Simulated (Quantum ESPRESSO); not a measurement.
# Monolayer T-CdI2, strain +3 %: surface electronic structure, part 2 of 2

Aim: the bands that angle-resolved photoemission would see on monolayer T-CdI2, strain +3 %, and the vacuum level. Spin–orbit coupling is left out of the bands unless a step names it.

Quantum ESPRESSO 7.5; DFT, PBEsol, plane waves, ultrasoft GBRV pseudopotentials, scalar-relativistic.

So far, gap on the k-mesh (eV): step 2 (self-consistent run) 2.58.

## (4) Bands by layer

The bands are solved at chosen points on the fixed potential, and their plane-wave coefficients give each state's share by layer.

File bands.in:

```
&control
  calculation = 'bands'
  prefix = 'pes'
  outdir = './tmp'
  pseudo_dir = './pp'
  verbosity = 'high'
/
&system
  ibrav = 0
  nat = 3
  ntyp = 2
  ecutwfc = 40.0
  ecutrho = 200.0
  occupations = 'smearing'
  nbnd = 21
  smearing = 'fd'
  degauss = 0.00147
/
&electrons
  conv_thr = 1.8e-08
  mixing_beta = 0.3
  electron_maxstep = 120
  mixing_mode = 'local-TF'
  diago_full_acc = .true.
/
ATOMIC_SPECIES
I 126.9045 i_pbesol_v1.uspp.F.UPF
Cd 112.4140 cd_pbesol_v1.uspp.F.UPF
CELL_PARAMETERS angstrom
 4.371320190 0.000000000 0.000000000
 -2.185660090 3.785672570 0.000000000
 0.000000000 0.000000000 18.418527020
ATOMIC_POSITIONS crystal
I 0.333333330 0.666666670 0.588472060
Cd 0.000000000 0.000000000 0.500000000
I 0.666666670 0.333333330 0.411527940
K_POINTS crystal
48
 0.33333333 0.33333333 0.00000000 1
 0.31666667 0.31666667 0.00000000 1
 0.30000000 0.30000000 0.00000000 1
 0.28333333 0.28333333 0.00000000 1
 0.26666667 0.26666667 0.00000000 1
 0.25000000 0.25000000 0.00000000 1
 ! [... 40 more points ...]
 0.36666667 0.26666667 0.00000000 1
 0.35000000 0.30000000 0.00000000 1
```

Started as:

```bash
OMP_NUM_THREADS=1 mpirun -n 8 pw.x -nk 8 -in bands.in > bands.out
```

The log of the run:

```text
[banner, memory and clock lines left out]
Program PWSCF v.7.5 starts

          URL

     Atomic positions and unit cell read from directory:
     ./tmp/pes.save/

     Message from routine setup:
     using ibrav=0 with symmetry is DISCOURAGED, use correct ibrav instead

     G-vector sticks info

     bravais-lattice index     =            0
     lattice parameter (alat)  =       8.2606  a.u.
     unit-cell volume          =    2056.8715 (a.u.)^3
     number of atoms/cell      =            3
     number of atomic types    =            2
     number of electrons       =        26.00
     number of Kohn-Sham states=           21
     kinetic-energy cutoff     =      40.0000  Ry
     charge density cutoff     =     200.0000  Ry
     Exchange-correlation= SLA  PW   PSX  PSC
                           (   1   4  10   8   0   0   0)

     celldm(1)=   8.260598  celldm(2)=   0.000000  celldm(3)=   0.000000
     celldm(4)=   0.000000  celldm(5)=   0.000000  celldm(6)=   0.000000

     crystal axes: (cart. coord. in units of alat)
               a(1) = (   1.000000   0.000000   0.000000 )
               a(2) = (  -0.500000   0.866025   0.000000 )
               a(3) = (   0.000000   0.000000   4.213493 )

     reciprocal axes: (cart. coord. in units 2 pi/alat)
               b(1) = (  1.000000  0.577351 -0.000000 )
               b(2) = (  0.000000  1.154701  0.000000 )
               b(3) = (  0.000000 -0.000000  0.237333 )

     PseudoPot. # 1 for I  read from file:
     ./pp/i_pbesol_v1.uspp.F.UPF
     Pseudo is Ultrasoft + core correction, Zval =  7.0
     Generated by new atomic code, or converted to UPF format
     Using radial grid of  893 points,  6 beta functions with:
                l(1) =   0
                l(2) =   0
                l(3) =   1
                l(4) =   1
                l(5) =   2
                l(6) =   2
     Q(r) pseudized with  8 coefficients,  rinner =    1.500   1.500   1.500
                                                       1.500   1.500

     PseudoPot. # 2 for Cd read from file:
     ./pp/cd_pbesol_v1.uspp.F.UPF
     Pseudo is Ultrasoft + core correction, Zval = 12.0
     Generated by new atomic code, or converted to UPF format
     Using radial grid of  889 points,  6 beta functions with:
                l(1) =   0
                l(2) =   0
                l(3) =   1
                l(4) =   1
                l(5) =   2
                l(6) =   2
     Q(r) pseudized with  6 coefficients,  rinner =    1.000   1.000   1.000
                                                       1.000   1.000

     atomic species   valence    mass     pseudopotential
     I                 7.00   126.90450     I ( 1.00)
     Cd               12.00   112.41400     Cd( 1.00)

     12 Sym. Ops., with inversion, found

                                    s                        frac. trans.

      isym =  1     identity

 cryst.   s( 1) = (     1          0          0      )
                  (     0          1          0      )
                  (     0          0          1      )

 cart.    s( 1) = (  1.0000000 -0.0000000  0.0000000 )
                  (  0.0000000  1.0000000  0.0000000 )
                  (  0.0000000  0.0000000  1.0000000 )

      isym =  2     180 deg rotation - cart. axis [1,0,0]

 cryst.   s( 2) = (     1          0          0      )
                  (    -1         -1          0      )
                  (     0          0         -1      )

 cart.    s( 2) = (  1.0000000 -0.0000000  0.0000000 )
                  (  0.0000000 -1.0000000  0.0000000 )
                  (  0.0000000  0.0000000 -1.0000000 )

      isym =  3     120 deg rotation - cryst. axis [0,0,1]

 cryst.   s( 3) = (     0          1          0      )
                  (    -1         -1          0      )
                  (     0          0          1      )

 cart.    s( 3) = ( -0.5000000 -0.8660258  0.0000000 )
[...]
isym =  4     120 deg rotation - cryst. axis [0,0,-1]

 cryst.   s( 4) = (    -1         -1          0      )
[...]
cart.    s( 4) = ( -0.5000000  0.8660258  0.0000000 )
[...]
isym =  5     180 deg rotation - cryst. axis [0,1,0]

 cryst.   s( 5) = (    -1         -1          0      )
[...]
cart.    s( 5) = ( -0.5000000 -0.8660258  0.0000000 )
[...]
isym =  6     180 deg rotation - cryst. axis [1,1,0]

 cryst.   s( 6) = (     0          1          0      )
[...]
cart.    s( 6) = ( -0.5000000  0.8660258  0.0000000 )
[...]
isym =  7     inversion

 cryst.   s( 7) = (    -1          0          0      )
[...]
cart.    s( 7) = ( -1.0000000  0.0000000  0.0000000 )
[...]
isym =  8     inv. 180 deg rotation - cart. axis [1,0,0]

 cryst.   s( 8) = (    -1          0          0      )
[...]
cart.    s( 8) = ( -1.0000000  0.0000000  0.0000000 )
[...]
isym =  9     inv. 120 deg rotation - cryst. axis [0,0,1]

 cryst.   s( 9) = (     0         -1          0      )
[...]
cart.    s( 9) = (  0.5000000  0.8660258  0.0000000 )
[...]
isym = 10     inv. 120 deg rotation - cryst. axis [0,0,-1]

 cryst.   s(10) = (     1          1          0      )
[...]
site n.     atom                  positions (cryst. coord.)
         1        I      tau(   1) = (  0.3333333  0.6666667  0.5884721  )
         2        Cd     tau(   2) = (  0.0000000  0.0000000  0.5000000  )
         3        I      tau(   3) = (  0.6666667  0.3333333  0.4115279  )

     number of k points=    48  Fermi-Dirac smearing, width (Ry)=  0.0015
                       cart. coord. in units 2pi/alat
        k(    1) = (   0.3333333   0.5773505   0.0000000), wk =   0.0416667
        k(    2) = (   0.3166667   0.5484830   0.0000000), wk =   0.0416667
        k(    3) = (   0.3000000   0.5196155   0.0000000), wk =   0.0416667
        k(    4) = (   0.2833333   0.4907480   0.0000000), wk =   0.0416667
        k(    5) = (   0.2666667   0.4618804   0.0000000), wk =   0.0416667
        k(    6) = (   0.2500000   0.4330129   0.0000000), wk =   0.0416667
        k(    7) = (   0.2333333   0.4041454   0.0000000), wk =   0.0416667
        k(    8) = (   0.2166667   0.3752779   0.0000000), wk =   0.0416667
        k(    9) = (   0.2000000   0.3464103   0.0000000), wk =   0.0416667
        k(   10) = (   0.1833333   0.3175428   0.0000000), wk =   0.0416667
[...]
cryst. coord.
[...]
k(   44) = (   0.4166667   0.1666667   0.0000000), wk =   0.0416667
        k(   45) = (   0.4000000   0.2000000   0.0000000), wk =   0.0416667
        k(   46) = (   0.3833333   0.2333333   0.0000000), wk =   0.0416667
        k(   47) = (   0.3666667   0.2666667   0.0000000), wk =   0.0416667
        k(   48) = (   0.3500000   0.3000000   0.0000000), wk =   0.0416667

     Dense  grid:    98311 G-vectors     FFT dimensions: (  40,  40, 160)

     Smooth grid:    70329 G-vectors     FFT dimensions: (  36,  36, 144)

     Dynamical RAM for                 wfc:       2.82 MB

     Dynamical RAM for     wfc (w. buffer):       2.82 MB

     Dynamical RAM for           str. fact:       3.00 MB

     Dynamical RAM for           local pot:       0.00 MB

     Dynamical RAM for          nlocal pot:       7.24 MB

     Dynamical RAM for                qrad:       2.27 MB

     Dynamical RAM for          rho,v,vnew:      10.36 MB

     Dynamical RAM for           G-vectors:       6.16 MB

     Dynamical RAM for          h,s,v(r/c):       0.08 MB

     Dynamical RAM for          <psi|beta>:       0.02 MB

     Dynamical RAM for                 psi:       5.63 MB

     Dynamical RAM for                hpsi:       5.63 MB

     Dynamical RAM for                spsi:       5.63 MB

     Dynamical RAM for      wfcinit/wfcrot:       5.64 MB

     Dynamical RAM for           addusdens:      36.56 MB

     Check: negative core charge=   -0.000002

     The potential is recalculated from file :
     ./tmp/pes.save/charge-density

     negative rho (up, down):  2.125E-02 0.000E+00
     Starting wfcs are   17 randomized atomic wfcs +    4 random wfcs

     Band Structure Calculation
     Davidson diagonalization with overlap

     Computing kpt #:     1  of     6 on this pool

     Computing kpt #:     2  of     6 on this pool

     Computing kpt #:     3  of     6 on this pool

     Computing kpt #:     4  of     6 on this pool

     Computing kpt #:     5  of     6 on this pool

     Computing kpt #:     6  of     6 on this pool

     ethr =  6.92E-11,  avg # of iterations = 58.2

     End of band structure calculation

          k = 0.3333 0.5774 0.0000 (  8784 PWs)   bands (ev):

   -14.1070 -14.1070 -10.0766 -10.0766 -10.0166 -10.0005 -10.0005  -6.5314
    -5.1058  -5.1058  -4.6745  -3.2495  -3.2495   0.4152   3.5933   3.5933
     4.7079   4.8033   5.3626   5.3626   5.4085

          k = 0.3167 0.5485 0.0000 (  8776 PWs)   bands (ev):

   -14.1135 -14.1033 -10.0848 -10.0740 -10.0199 -10.0057  -9.9885  -6.5303
    -5.1231  -5.0969  -4.6409  -3.2939  -3.2052   0.4100   3.5257   3.6474
     4.6565   4.7722   5.3318   5.3567   5.4362

          k = 0.3000 0.5196 0.0000 (  8768 PWs)   bands (ev):

   -14.1252 -14.1001 -10.0982 -10.0747 -10.0263 -10.0039  -9.9764  -6.5245
    -5.1625  -5.0644  -4.5584  -3.3398  -3.1604   0.3989   3.4371   3.6997
     4.5448   4.7115   5.2409   5.2822   5.5006

          k = 0.2833 0.4907 0.0000 (  8784 PWs)   bands (ev):

   -14.1427 -14.0975 -10.1144 -10.0768 -10.0319 -10.0015  -9.9671  -6.5107
    -5.1973  -5.0136  -4.4512  -3.3837  -3.1187   0.3872   3.3425   3.7369
     4.4154   4.6475   5.0904   5.1633   5.5542

          k = 0.2667 0.4619 0.0000 (  8784 PWs)   bands (ev):

   -14.1662 -14.0957 -10.1310 -10.0792 -10.0367 -10.0000  -9.9623  -6.4863
    -5.2130  -4.9497  -4.3321  -3.4217  -3.0833   0.3782   3.2526   3.7440
     4.2866   4.5886   4.9067   5.0372   5.5373

          k = 0.2500 0.4330 0.0000 (  8790 PWs)   bands (ev):

[...]
4.1646   4.5359   4.7158   4.9241   5.4260

          k = 0.2333 0.4041 0.0000 (  8794 PWs)   bands (ev):

[...]
4.0482   4.4811   4.5388   4.8336   5.2641

          k = 0.2167 0.3753 0.0000 (  8788 PWs)   bands (ev):

[...]
3.9303   4.3957   4.3994   4.7861   5.0898

          k = 0.2000 0.3464 0.0000 (  8802 PWs)   bands (ev):

[...]
3.8043   4.2768   4.3012   4.7947   4.9205

          k = 0.1833 0.3175 0.0000 (  8788 PWs)   bands (ev):

[...]
3.6753   4.1288   4.2537   4.7663   4.8382

[...]
k = 0.4167 0.4330 0.0000 (  8788 PWs)   bands (ev):

[...]
4.0275   4.0276   5.4576   5.4825   5.8822

          k = 0.4000 0.4619 0.0000 (  8766 PWs)   bands (ev):

[...]
4.1386   4.2010   5.4485   5.4996   5.7896

          k = 0.3833 0.4907 0.0000 (  8802 PWs)   bands (ev):

[...]
-5.2684  -4.9638  -4.4527  -3.3306  -3.1486   0.3238   3.4866   3.5300
     4.2938   4.3996   5.4146   5.4881   5.6622

          k = 0.3667 0.5196 0.0000 (  8782 PWs)   bands (ev):

   -14.1156 -14.1072 -10.0994 -10.0776 -10.0194 -10.0117  -9.9691  -6.5332
    -5.1954  -5.0398  -4.5563  -3.3180  -3.1753   0.3792   3.5250   3.5914
     4.4809   4.6003   5.3693   5.4516   5.5259

          k = 0.3500 0.5485 0.0000 (  8784 PWs)   bands (ev):

   -14.1112 -14.1052 -10.0849 -10.0746 -10.0179 -10.0088  -9.9865  -6.5314
    -5.1338  -5.0875  -4.6403  -3.2889  -3.2093   0.4075   3.5490   3.6214
     4.6440   4.7527   5.3464   5.4030   5.4301

     XML data file, pseudopotentials, collected wavefunctions

                                        0.00s GPU  (     360 calls)
```

The job ended after 18 s (8 MPI ranks of AMD EPYC 7B13 (Zen 3), shared host; 2.3 min of CPU time).

A(k,E), total over k along the path and E. Zero: valence-band maximum.

Ten even steps from '0' (0.0 eV⁻¹) to '9' (5.3 eV⁻¹), each cell a mean:
```
001234532479998532100000012100
000000025310001112222222210000
000000000121012211000000000000
000000000001210000000000000000
211112222000000011000000000012
001110000222222211222100122210
000000000000000000000122100000
000000000000000000000000000000
000000000000000000000000000000
000000000000000000000000000000
122222234556765333344444443221
433334554687778875211111112334
001221135300000233555554432100
333234420000000002210011123333
544321000000000000022211122345
000000122222222222200011110000
222222100000000000022222222222
000000000000000000000000000000
000000000000000000000000000000
000000000000000000000000000000
000000000000000000000000000000
000000000000000000000000000000
```
Columns: k along the path (Å⁻¹) from 0 to 2.27; rows upwards: E (eV) from -6.75 to 6.16.

A(k,E), top over k along the path and E. Zero: valence-band maximum.

Ten even steps from '0' (0.00 eV⁻¹) to '9' (1.45 eV⁻¹), each cell a mean:
```
001234532357776432100000012100
000000024310001112222222220000
000000000121012211000000000000
000000000001210000000000000000
211111111000000010000000000012
001110000121112111122100122210
000000000000000000000112100000
000000000000000000000000000000
000000000000000000000000000000
000000000000000000000000000000
223333345678886544455666653322
544345665699899986321111123445
002332135300000233566655433100
443334530000000002210011133444
554331000000000000022221123455
000000122222222222100011110000
222221000000000000012222222222
000000000000000000000000000000
000000000000000000000000000000
000000000000000000000000000000
000000000000000000000000000000
000000000000000000000000000000
```
Columns: k along the path (Å⁻¹) from 0 to 2.27; rows upwards: E (eV) from -6.75 to 6.16.

A(k,E), middle over k along the path and E. Zero: valence-band maximum.

Ten even steps from '0' (0.00 eV⁻¹) to '9' (1.00 eV⁻¹), each cell a mean:
```
002335531259996321000000002100
000000024310001111211111110000
000000000110001110000000000000
000000000001110000000000000000
222222332100000011000000000022
111111001233233322333210123211
000000000000000000000123200000
000000000000000000000000000000
000000000000000000000000000000
000000000000000000000000000000
011111111112221111111111111110
211111222343334433110000001112
000010123100000121222333221000
111233310000000001200000012211
433210000000000000011111111234
000000233333333333200001100000
333332100000000000122333333333
000000000000000000000000000000
000000000000000000000000000000
000000000000000000000000000000
000000000000000000000000000000
000000000000000000000001100000
```
Columns: k along the path (Å⁻¹) from 0 to 2.27; rows upwards: E (eV) from -6.75 to 6.16.

Peaks of A(k,E) at the labelled points: for each region the eleven nearest the zero at most, each over 6 % of that point's highest, and the highest may be left out; weight and spread sum the levels within three half widths or 0.3 eV, so near peaks share levels. Peaks of the spectral function, the first 40 of 60 rows:

```
point  weight on  E (eV)  A (1/eV)  weight near the peak  rms spread of levels (eV)
    K      total   -3.63     4.014                     1                          0
    K      total   -2.21     8.102                     2                          0
    K      total   -1.77     4.255                     1                          0
    K      total   -0.35      7.99                     2                          0
    K      total    3.31     3.979                     1                          0
    K        top   -3.63     0.872                 0.216                          0
    K        top   -2.21     2.319                  0.57                          0
    K        top   -1.77      1.53                 0.365                          0
    K        top   -0.35     2.607                 0.653                          0
    K        top    3.31     1.056                 0.265                          0
    K     middle   -3.63     0.895                 0.224                          0
    K     middle   -2.21      1.32                  0.33                          0
    K     middle   -1.79     0.137                 0.022                          0
    K     middle   -0.35     0.756                 0.189                          0
    K     middle    3.31      0.97                 0.244                          0
    Γ      total   -2.97     3.965                     1                          0
    Γ      total   -0.49     5.811                     3                      0.079
    Γ      total   -0.33     9.262                     5                      0.177
    Γ      total   -0.05     8.673                     4                      0.141
    Γ      total    2.75     4.014                     1                          0
    Γ      total    4.33     4.034                     1                          0
    Γ      total    5.85     5.382                     4                      0.098
    Γ      total    6.07      12.2                     4                      0.098
    Γ        top   -2.97     0.963                 0.242                          0
    Γ        top   -0.33     3.096                 1.656                      0.174
    Γ        top   -0.05     3.001                 1.371                      0.141
    Γ        top    2.75     0.816                 0.203                          0
    Γ        top    4.33     1.079                 0.268                          0
    Γ        top    5.87     0.966                 0.816                      0.093
    Γ        top    6.07     2.598                 0.816                      0.093
    Γ     middle   -2.97     1.117                 0.283                          0
    Γ     middle   -0.49     0.628                 0.252                      0.084
    Γ     middle   -0.33     0.618                 0.383                      0.188
    Γ     middle   -0.05     0.574                 0.253                      0.141
    Γ     middle    2.75     0.938                 0.235                          0
    Γ     middle    4.33     0.464                 0.114                          0
    Γ     middle    6.07     2.909                 0.751                      0.034
    M      total   -3.69     4.001                     1                          0
    M      total   -2.67     4.042                     1                          0
    M      total   -1.39      4.88                     2                      0.079
```

States with weight above 0.08 nearest the zero at K of the zone, within the window kept, -7.0 to 6.3 eV (levels that the program groups as degenerate share a row):

```
E (eV)  weight, total  weight, top  weight, middle
 -3.63           1.00         0.22            0.22
 -2.20           2.00         0.57            0.33
 -1.77           1.00         0.36            0.02
 -0.35           2.00         0.65            0.19
  3.32           1.00         0.27            0.24
```

States with weight above 0.08 nearest the zero at Γ of the zone, within the window kept, -7.0 to 6.3 eV (levels that the program groups as degenerate share a row):

```
E (eV)  weight, total  weight, top  weight, middle
 -2.97           1.00         0.24            0.28
 -0.50           1.00         0.28            0.13
 -0.33           2.00         0.68            0.12
 -0.05           2.00         0.70            0.13
  2.75           1.00         0.20            0.23
  4.33           1.00         0.27            0.11
  5.85           1.00         0.17            0.02
  6.07           2.00         0.32            0.70
  6.09           1.00         0.33            0.03
```

States with weight above 0.08 nearest the zero at M of the zone, within the window kept, -7.0 to 6.3 eV (levels that the program groups as degenerate share a row):

```
E (eV)  weight, total  weight, top  weight, middle
 -6.98           1.00         0.06            0.62
 -3.69           1.00         0.23            0.21
 -2.67           1.00         0.31            0.12
 -1.39           1.00         0.30            0.11
 -1.24           1.00         0.31            0.14
 -0.24           1.00         0.29            0.12
 -0.10           1.00         0.39            0.03
  2.58           1.00         0.24            0.25
  5.17           1.00         0.29            0.11
```

## (5) Summary of results

```yaml
ionisation_potential: 6.52 eV
electron_affinity_kohn_sham: 3.95 eV
```

What this shows: The valence top of monolayer T-CdI2, strain +3 % lies 6.52 eV below the vacuum and the lowest empty level 3.95 eV. The gap on the path is indirect, from a point between Γ and M to M. The strain counts from the parent's lattice, not from this functional's own. Spin–orbit coupling is left out, which matters for the heavy atoms here. The affinity uses the Kohn–Sham gap, which is too small, so the true affinity is lower and the true ionisation potential usually higher.

[Logs are printed without paths, hosts, clocks, repeated set-up lines and the standing remarks that a program may print on its own settings, such as how far it seeks lower states.]

[Hosts, paths, dates, database ids (printed as entryN), source tags and the programs' standing remarks are cut or masked in the printed files.]

[Maps of the electrostatic potential energy from the unnamed code leave out the sawtooth potential of an applied field or a dipole correction, so their vacuum need not be flat; work functions include it.]
